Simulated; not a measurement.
In doubt: one-shot GW on d or f shells is unsure, so the values of those runs are not to be relied on.

FeS2 (Pa-3), computed twice by G0W0.

```xyz
12
Lattice="5.4178 0.0000 0.0000 0.0000 5.4178 0.0000 0.0000 0.0000 5.4178" Properties=species:S:1:pos:R:3 pbc="T T T"
Fe    0.0000    0.0000    0.0000
Fe    2.7089    0.0000    2.7089
Fe    2.7089    2.7089    0.0000
Fe    0.0000    2.7089    2.7089
S     2.0849    2.0849    2.0849
S     0.6240    3.3329    4.7938
S     4.7938    0.6240    3.3329
S     3.3329    4.7938    0.6240
S     3.3329    3.3329    3.3329
S     4.7938    2.0849    0.6240
S     0.6240    4.7938    2.0849
S     2.0849    0.6240    4.7938
```

The cell and positions come from the Crystallography Open Database and are kept as given unless a step says otherwise.

The first (start PBE, 4×4×4 mesh, 535 empty bands, screening to 130 eV, hard PAW files; 1 × NVIDIA GB200 (shared by 2 runs) with 16 threads of Arm Neoverse V2, shared host) gave, on its mesh: starting gap 0.61 eV, G0W0 gap 0.10 eV, RPA ε∞ (mean) 19.96, 20 s.

The second gave: starting gap 0.61 eV, G0W0 gap 0.21 eV, RPA ε∞ (mean) 19.90, 3.2 min.

What was changed in the input? Choose among start, files, mesh, bands and cutoff, frequency model or another key.

Changed: empty bands from 535 to 2164 and screening cutoff (eV) from 130.0 to 330.0. The starting gap stayed, which rules out the functional and points to the GW step. Other changes could give like numbers; this is the one that was made.

Limits: not at the basis limit; no spin polarisation; d states lean on the start; coarse k mesh.

[Paths, hosts, dates, memory and timing lines, banners, echoed tables and standing remarks are left out of the program output.]

[Logs are printed without paths, hosts, clocks, repeated set-up lines and the standing remarks that a program may print on its own settings, such as how far it seeks lower states.]

[Runs of the session that timed out or met a known fault of the program may be left out.]

[Cells called generated may have been cut or substituted from an entry of the Crystallography Open Database or the Materials Project.]

[Hosts, paths, dates, database ids (printed as entryN), source tags and the programs' standing remarks are cut or masked in the printed files.]
